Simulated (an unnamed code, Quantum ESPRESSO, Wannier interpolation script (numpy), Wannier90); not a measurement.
# InBi: intrinsic spin Hall effect, part 2 of 2

Wanted: a Wannier model of InBi with spin–orbit coupling and its spin Hall conductivity.

unnamed code; PBE, plane waves, spinors with spin–orbit coupling; Wannier interpolation.

So far. Step 2 (Self-consistent run): The run, held to time reversal, converged; its Fermi energy lies at 7.22 eV on this program's zero. Step 3 (Overlaps and projections): The run wrote the overlaps, projections and energies for the next step.

## 4. Interpolation on dense meshes

Level of this step: Wannier interpolation of PBE plane-wave DFT on spinors with spin-orbit coupling, norm-conserving fully relativistic potentials; rigid bands, intrinsic parts (Wannier interpolation script (numpy)).

The spin Berry curvature peaks sharply where spin–orbit coupling splits states near the Fermi energy, so the sum is repeated on finer meshes, and a temperature smooths the occupation step.

A script picks the subspace from the projections, lowers the spread by a short descent, and takes spin and orbital operators from the orthonormalised projections. Pairs of states closer than 0.02 eV are damped in the spin and orbital sums (the key broadening serves the optics alone). Meshes are rounded to multiples of the Wannier mesh, and the results are averaged over the point group, which imposes its zeros and equalities. The tops of the windows are set anew from the energies on the Wannier mesh. 

The input, berry.in:

```
seed = w
model = projections
fermi_energy = 7.22144
temperature = 300
threads = 2
electrons = 8
meshes = 24 24 24  52 52 52  80 80 80
reduce_mesh = true
outer_window = -4.44 19.82
frozen_window = -4.44 10.06
subspace_iterations = 15
spread_steps = 150
start = atomic
broadening = 0.1
plane = -0.0 -0.5 -0.5  0 1 0  0 0 1
plane_points = 61
node_window = 0.2
node_mesh = 14
bands_file = bands.tsv
path = 0 0 0  -0.5 -0.5 0  -0.375 -0.375 0.25  -0.375 -0 0.375  0 0 0  0 0 0.5
check_window = 1.5
```

The run is started by

```console
$ python berry.py berry.in
```

The program printed:

```text
Wannier interpolation of Berry-phase quantities

 bands 52, functions 16, k-points 64 (4 4 4), neighbours 8
 states in the outer window: 27 to 30; frozen: 9 to 12
 subspace: Omega_I = 29.7132 A^2 after 15 iterations; least singular value of the projections 3.89e-01; spread descent 14 steps; share on the trial orbitals 0.9867
 total spread 43.6536 A^2
   n      centre (A)                     spread (A^2)
   1    0.0000    0.0000    0.0000     2.0783
   2    0.0000    0.0000    0.0000     2.0783
   3    0.0000    0.0000    0.0000     3.2536
   4    0.0000    0.0000    0.0000     3.2536
   5    0.0000    0.0000    0.0000     3.2535
   6    0.0000    0.0000    0.0000     3.2535
[...]
sums are averaged over 48 operations of the point group (24 with time reversal)
 Fermi level of the model for 8 electrons at 300 K: 7.3871 eV (+166 meV from the typed one)

 bands on the path within 1.5 eV of the Fermi level: miss against the run's own, r.m.s. 43.9 meV, largest 179 meV (474 levels)
 model ready after 2 s

 anomalous Hall conductivity at the Fermi level (S/cm)
   mesh            T = 0: yz          zx          xy    |  T: yz          zx          xy       seconds   points summed
   24   24   24          0.0         0.0         0.0  |         0.0         0.0         0.0       2.6     13824
   52   52   52          0.0         0.0         0.0  |         0.0         0.0         0.0       1.1      5376
   80   80   80          0.0         0.0         0.0  |         0.0         0.0         0.0       3.1     16384
 mesh 24 24 24: spin Hall z:xy x:yz y:zx      98.8      98.8      98.8; orbital    -903.3    -903.3    -903.3; Nernst   0.000   0.000   0.000
 mesh 52 52 52: spin Hall z:xy x:yz y:zx      96.0      96.0      96.0; orbital    -905.7    -905.7    -905.7; Nernst   0.000   0.000   0.000
 mesh 80 80 80: spin Hall z:xy x:yz y:zx      88.9      88.9      88.9; orbital    -915.2    -915.2    -915.2; Nernst   0.000   0.000   0.000
 largest part removed by the averaging on the shifted mesh 24 24 24 (noise of model and mesh): ahc 6, shc 30, ohc 30

 at the Fermi level, T = 300 K: states below 8.000, density of states 0.229 /eV a cell
[...]
plasma energies xx yy zz (eV):    2.162    2.162    2.162
[...]
spin Hall conductivity ((hbar/e) S/cm); rows current, columns field
   x         0.0        0.0        0.0
             0.0        0.0       88.9
             0.0      -88.9        0.0
   y         0.0        0.0      -88.9
             0.0        0.0        0.0
            88.9        0.0        0.0
   z         0.0       88.9        0.0
           -88.9        0.0        0.0
             0.0        0.0        0.0
 orbital (atom-centred) Hall conductivity ((hbar/e) S/cm); rows current, columns field
   x         0.0        0.0        0.0
             0.0        0.0     -915.2
             0.0      915.2        0.0
   y         0.0        0.0      915.2
             0.0        0.0        0.0
          -915.2        0.0        0.0
   z         0.0     -915.2        0.0
           915.2        0.0        0.0
             0.0        0.0        0.0
[...]
curvature map on 61 x 61 points: largest |Omega| x y z (A^2)        3.8       12.4       12.9

 touching points of neighbouring bands within 0.2 eV: 3 found (0 s; the search isn't exhaustive)
    k (fractional)              lower band  E-EF (eV)  Chern number
   0.0102   0.0102  -0.1996        7      -0.109 line or unresolved
  -0.1963  -0.2018  -0.1963        7      -0.066 line or unresolved
  -0.2084  -0.2084  -0.1967        7      -0.109 line or unresolved

 done after 10 s
```

It took 10 s on 2 threads of Arm Neoverse V2, shared host; peak memory 0.16 GiB.

Counting electrons on the dense mesh moves the Fermi energy by +166 meV from the typed one; the mesh and smearing of the self-consistent run and the miss of the model all enter. All sums of the script use the moved value.

The model follows the run's bands within 1.5 eV of the Fermi energy to 44 meV r.m.s. and 179 meV at worst, inside the 50 and 400 meV that were set as limits.

Wannier model against the run's bands. The electronic bands at the labelled points (eV, zero at the Fermi level of the self-consistent run; # counts the bands kept):

```tsv
point	#3	#4	#5	#6	#7	#8	#9	#10
Γ	-1.58	-1.58	0.56	0.56	0.56	0.56	2.44	2.44
0.47 of the way	-1.91	-1.91	-0.90	-0.90	1.46	1.46	1.84	1.84
X	-2.65	-2.65	-1.83	-1.83	1.07	1.07	1.18	1.18
0.47 of the way	-3.03	-2.52	-2.01	-1.85	1.09	1.09	1.78	2.14
U	-3.41	-2.58	-1.95	-1.69	1.13	1.21	3.30	3.88
0.47 of the way	-3.44	-2.47	-2.32	-1.98	1.98	2.74	3.70	3.98
K	-3.41	-2.58	-1.95	-1.69	1.13	1.21	3.30	3.88
0.53 of the way	-2.50	-1.74	-0.77	-0.42	1.00	1.36	3.36	3.37
Γ	-1.58	-1.58	0.56	0.56	0.56	0.56	2.44	2.44
0.53 of the way	-1.51	-1.51	-0.12	-0.12	0.12	0.12	3.34	3.34
L	-1.77	-1.77	-0.47	-0.47	-0.20	-0.20	3.82	3.82
```

The same for DFT:

```tsv
point	#3	#4	#5	#6	#7	#8	#9	#10
Γ	-1.58	-1.58	0.56	0.56	0.56	0.56	2.44	2.44
X	-2.65	-2.65	-1.83	-1.83	1.07	1.07	1.18	1.18
U	-3.48	-2.69	-1.95	-1.72	1.24	1.32	2.98	3.51
K	-3.48	-2.69	-1.95	-1.72	1.24	1.32	2.98	3.51
Γ	-1.58	-1.58	0.56	0.56	0.56	0.56	2.44	2.44
L	-1.77	-1.77	-0.47	-0.47	-0.20	-0.20	3.44	3.44
```

On the meshes from coarse to fine the spin Hall component z:xy at 300 K reads 99, 96 and 89 (hbar/e) S/cm. The last step changes it by about 8 %.

T = 300 K, mesh [80, 80, 80]. Spin Hall conductivity, z:xy = x:yz = y:zx against shift of the Fermi energy, zero at the neutral filling:

shift of the Fermi energy (eV), spin Hall conductivity, z:xy = x:yz = y:zx ((hbar/e) S/cm) and a bar from the least value:
```
    -1.50        774 #############################
    -1.40        807 ##############################
    -1.30        809 ##############################
    -1.20        797 ##############################
    -1.10        788 #############################
    -1.00        782 #############################
    -0.90        777 #############################
    -0.80        764 #############################
    -0.65        596 #######################
    -0.55        450 ###################
    -0.45        366 ################
    -0.35        290 ##############
    -0.25        209 ###########
    -0.15        154 ##########
    -0.05        108 ########
     0.00         89 ########
     0.05         71 #######
     0.15         39 ######
     0.25         10 #####
     0.35        -27 ####
     0.45        -96 ##
     0.55       -143 
     0.65       -153 
     0.80       -137 #
     0.90       -129 #
     1.00        -54 ###
     1.10        -17 ####
     1.20         52 ######
     1.30        185 ###########
     1.40        332 ###############
     1.50        430 ##################
```

Sign(Ω) log10(1 + |Ω|/Å²), Ω along z of the filled states over k along [0.0, 1.0, 0.0] and k along [0.0, 0.0, 1.0].

Ten even steps from '0' (-0.76) to '9' (0.76), each cell a mean:
```
566666666666655443334333333345
666666666666655443343333333456
666666666666665433333333344566
666666666666665433333333455666
666666666666775523333334566666
666666666677776212233355666666
666666667777777001234566666666
666666677777885201246666666556
666666777788756433577776666666
666667777787575445699877666666
555555667766655455679975555555
444444420023445443332233444444
333333221003455424212222233333
333333322224665342112222333333
344333333357897411222223333333
333333334567899222222233333333
333333446667787322223333333333
333334566666674422333333333333
333445666666665433333333333333
334556666666665433333333333333
345666666656655443333333333333
456666666566655443333333333334
```
Columns: k along [0.0, 1.0, 0.0] from -0.5 to 0.5; rows upwards: k along [0.0, 0.0, 1.0] from -0.5 to 0.5.

Touching points found near the Fermi energy:

```tsv
k1	k2	k3	lower band of the model	E - EF (eV)	Chern number (0: line or unresolved)
0.0102	0.0102	-0.1996	7	-0.109	0
-0.1963	-0.2018	-0.1963	7	-0.066	0
-0.2084	-0.2084	-0.1967	7	-0.109	0
```

Lorentzian half width 0.1 eV; sound only where both levels lie in the frozen window. Interband conductivity, Re xx = Re yy = Re zz against photon energy:

photon energy (eV), interband conductivity, Re xx = Re yy = Re zz (S/cm) and a bar:
```
   0.0000        621 
   0.2500        951 #
   0.5000       1266 ###
   0.7500       1762 #####
   1.0000       2201 #######
   1.2500       2396 ########
   1.5000       2664 #########
   1.7500       3256 ############
   2.0000       3882 ##############
   2.2500       4276 ################
   2.5000       5358 #####################
   2.7500       6878 ###########################
   3.0000       7481 ##############################
   3.2500       6836 ###########################
   3.5000       5552 ######################
   3.7500       4796 ##################
   4.0000       4128 ###############
   4.2500       3749 ##############
   4.5000       3668 #############
   4.7500       3326 ############
   5.0000       2968 ##########
   5.2500       2696 #########
   5.5000       2522 ########
   5.7500       2411 ########
   6.0000       2475 ########
```

## 5. A changed input

One choice of the model is changed to see whether the results hang on it: neither subspace iterations nor spread descent (projections alone).

The input, berry.in:

```
seed = w
model = projections
fermi_energy = 7.22144
temperature = 300
threads = 2
electrons = 8
meshes = 24 24 24  52 52 52
reduce_mesh = true
outer_window = -4.44 19.82
frozen_window = -4.44 10.06
start = atomic
broadening = 0.1
spread_steps = 0
subspace_iterations = 0
bands_file = bands.tsv
path = 0 0 0  -0.5 -0.5 0  -0.375 -0.375 0.25  -0.375 -0 0.375  0 0 0  0 0 0.5
check_window = 1.5
```

The run is started by

```console
$ python berry.py berry.in
```

The program printed:

```text
Wannier interpolation of Berry-phase quantities

 bands 52, functions 16, k-points 64 (4 4 4), neighbours 8
 states in the outer window: 27 to 30; frozen: 9 to 12
 subspace: Omega_I = 31.1087 A^2 [...]; least singular value of the projections 4.04e-01; [...]; share on the trial orbitals 0.9952
 total spread 47.7713 A^2
   n      centre (A)                     spread (A^2)
   1    0.0000    0.0000    0.0000     2.5741
   2    0.0000    0.0000    0.0000     2.5741
   3    0.0000    0.0000    0.0000     3.5994
   4    0.0000    0.0000    0.0000     3.5994
   5    0.0000    0.0000    0.0000     3.5994
   6    0.0000    0.0000    0.0000     3.5994
[...]
sums are averaged over 48 operations of the point group (24 with time reversal)
 Fermi level of the model for 8 electrons at 300 K: 7.3998 eV (+178 meV from the typed one)

 bands on the path within 1.5 eV of the Fermi level: miss against the run's own, r.m.s. 37.3 meV, largest 184 meV (469 levels)
 model ready after 1 s

 anomalous Hall conductivity at the Fermi level (S/cm)
   mesh            T = 0: yz          zx          xy    |  T: yz          zx          xy       seconds   points summed
   24   24   24          0.0         0.0         0.0  |         0.0         0.0         0.0       2.6     13824
   52   52   52          0.0         0.0         0.0  |         0.0         0.0         0.0       1.1      5376
 mesh 24 24 24: spin Hall z:xy x:yz y:zx      96.5      96.5      96.5; orbital    -890.8    -890.8    -890.8; Nernst   0.000   0.000   0.000
 mesh 52 52 52: spin Hall z:xy x:yz y:zx      99.0      99.0      99.0; orbital    -892.7    -892.7    -892.7; Nernst   0.000   0.000   0.000
 largest part removed by the averaging on the shifted mesh 24 24 24 (noise of model and mesh): ahc 7, shc 24, ohc 31

 at the Fermi level, T = 300 K: states below 8.001, density of states 0.250 /eV a cell
[...]
plasma energies xx yy zz (eV):    2.166    2.166    2.166
[...]
spin Hall conductivity ((hbar/e) S/cm); rows current, columns field
   x         0.0        0.0        0.0
             0.0        0.0       99.0
             0.0      -99.0        0.0
   y         0.0        0.0      -99.0
             0.0        0.0        0.0
            99.0        0.0        0.0
   z         0.0       99.0        0.0
           -99.0        0.0        0.0
             0.0        0.0        0.0
 orbital (atom-centred) Hall conductivity ((hbar/e) S/cm); rows current, columns field
   x         0.0        0.0        0.0
             0.0        0.0     -892.7
             0.0      892.7        0.0
   y         0.0        0.0      892.7
             0.0        0.0        0.0
          -892.7        0.0        0.0
   z         0.0     -892.7        0.0
           892.7        0.0        0.0
             0.0        0.0        0.0
[...]
done after 4 s
```

Wall time 4.7 s (2 threads); peak memory 0.16 GiB.

Numbers from this step:

| Quantity | Value |
| --- | --- |
| gauge-invariant spread | 31.11 Å² |
| miss along the path near the Fermi energy, r.m.s. | 0.03725 eV |
| miss along the path near the Fermi energy, largest | 0.1844 eV |
| total spread | 47.77 Å² |

On the same mesh the spin Hall value goes from 96 to 99 (hbar/e) S/cm, a change of 3.1 %, so on this mesh it hardly hangs on this choice.

## 6. Another try

One choice of the model is changed to see whether the results hang on it: a long subspace iteration.

berry.in: that of step 5 with these lines changed.

```diff
@@ -10,6 +10,6 @@
 frozen_window = -4.44 10.06
+spread_steps = 150
 start = atomic
 broadening = 0.1
-spread_steps = 0
-subspace_iterations = 0
+subspace_iterations = 120
 bands_file = bands.tsv
```

The run is started by

```console
$ python berry.py berry.in
```

The program printed:

```text
Wannier interpolation of Berry-phase quantities

 bands 52, functions 16, k-points 64 (4 4 4), neighbours 8
 states in the outer window: 27 to 30; frozen: 9 to 12
 subspace: Omega_I = 29.7116 A^2 after 32 iterations; least singular value of the projections 3.88e-01; spread descent 14 steps; share on the trial orbitals 0.9861
 total spread 43.6618 A^2
   n      centre (A)                     spread (A^2)
   1    0.0000    0.0000    0.0000     2.0797
   2    0.0000    0.0000    0.0000     2.0797
   3    0.0000    0.0000    0.0000     3.2499
   4    0.0000    0.0000    0.0000     3.2499
   5    0.0000    0.0000    0.0000     3.2498
   6    0.0000    0.0000    0.0000     3.2498
[...]
sums are averaged over 48 operations of the point group (24 with time reversal)
 Fermi level of the model for 8 electrons at 300 K: 7.3945 eV (+173 meV from the typed one)

 bands on the path within 1.5 eV of the Fermi level: miss against the run's own, r.m.s. 44.5 meV, largest 181 meV (472 levels)
 model ready after 2 s

 anomalous Hall conductivity at the Fermi level (S/cm)
   mesh            T = 0: yz          zx          xy    |  T: yz          zx          xy       seconds   points summed
   24   24   24          0.0         0.0         0.0  |         0.0         0.0         0.0       2.6     13824
   52   52   52          0.0         0.0         0.0  |         0.0         0.0         0.0       1.1      5376
 mesh 24 24 24: spin Hall z:xy x:yz y:zx      94.4      94.4      94.4; orbital    -908.3    -908.3    -908.3; Nernst   0.000   0.000   0.000
 mesh 52 52 52: spin Hall z:xy x:yz y:zx      88.0      88.0      88.0; orbital    -915.6    -915.6    -915.6; Nernst   0.000   0.000   0.000
 largest part removed by the averaging on the shifted mesh 24 24 24 (noise of model and mesh): ahc 7, shc 27, ohc 31

 at the Fermi level, T = 300 K: states below 8.002, density of states 0.230 /eV a cell
[...]
plasma energies xx yy zz (eV):    2.189    2.189    2.189
[...]
spin Hall conductivity ((hbar/e) S/cm); rows current, columns field
   x         0.0        0.0        0.0
             0.0        0.0       88.0
             0.0      -88.0        0.0
   y         0.0        0.0      -88.0
             0.0        0.0        0.0
            88.0        0.0        0.0
   z         0.0       88.0        0.0
           -88.0        0.0        0.0
             0.0        0.0        0.0
 orbital (atom-centred) Hall conductivity ((hbar/e) S/cm); rows current, columns field
   x         0.0        0.0        0.0
             0.0        0.0     -915.6
             0.0      915.6        0.0
   y         0.0        0.0      915.6
             0.0        0.0        0.0
          -915.6        0.0        0.0
   z         0.0     -915.6        0.0
           915.6        0.0        0.0
             0.0        0.0        0.0
[...]
done after 5 s
```

The job ended after 5.5 s (2 threads; peak memory 0.16 GiB).

Read from the output:

```
gauge-invariant spread                             : 29.71 Å²
miss along the path near the Fermi energy, r.m.s.  : 0.04447 eV
miss along the path near the Fermi energy, largest : 0.1809 eV
total spread                                       : 43.66 Å²
```

On the same mesh the spin Hall value goes from 96 to 88 (hbar/e) S/cm, a change of 8.3 %.

## 7. A check by hand

The volume an atom is 38.74 Å³, and its cube root, d = 3.38 Å, serves as a length scale. One conductance quantum over that length gives (e²/h)/d = 3.874×10⁻⁵ S / 3.38×10⁻⁸ cm = 1146 S/cm. The computed 89 (ħ/e) × S/cm is 0.08 of that. For a sample with a resistivity of 50 μΩ cm (σ = 2×10⁴ S/cm, a value assumed for the example) the spin Hall angle, θ = (2e/ħ) σ_s/σ, would be 2 × 89/20000 = 0.89 %; authors who leave out the factor 2 quote half of that.

## 8. Summary of results

| Property | Result |
| --- | --- |
| spin Hall conductivity z:xy (spin:current,field) at 300 K | 89 (hbar/e) S/cm |
| orbital Hall conductivity z:xy at 300 K, atom-centred L of all projected shells | -915 (hbar/e) S/cm |
| Wannier functions | 16, miss along the path 44 meV r.m.s. near the Fermi energy |

In words: The spin Hall conductivity z:xy is 89 (hbar/e) S/cm, a small value. The curvature on the map reaches about 13 Å². Only the intrinsic part is computed; wherever there are carriers, scattering adds side-jump and skew parts of either sign. The cell comes from a database of computed structures and need not be a phase that has been made.

[Logs and program files are shortened in this print: banners, set-up blocks, solver, clock and traceback lines can be left out without a mark of their own.]

[Logs are printed without paths, hosts, clocks, repeated set-up lines and the standing remarks that a program may print on its own settings, such as how far it seeks lower states.]

[Hosts, paths, dates, database ids (printed as entryN), source tags and the programs' standing remarks are cut or masked in the printed files.]

[Where a cell is said to come from a database of computed structures, the database is the Materials Project.]

[Lattice constants of own cells that a recipe calls measured were typed without a cited source.]

[This study's Quantum ESPRESSO runs used version 7.5.]
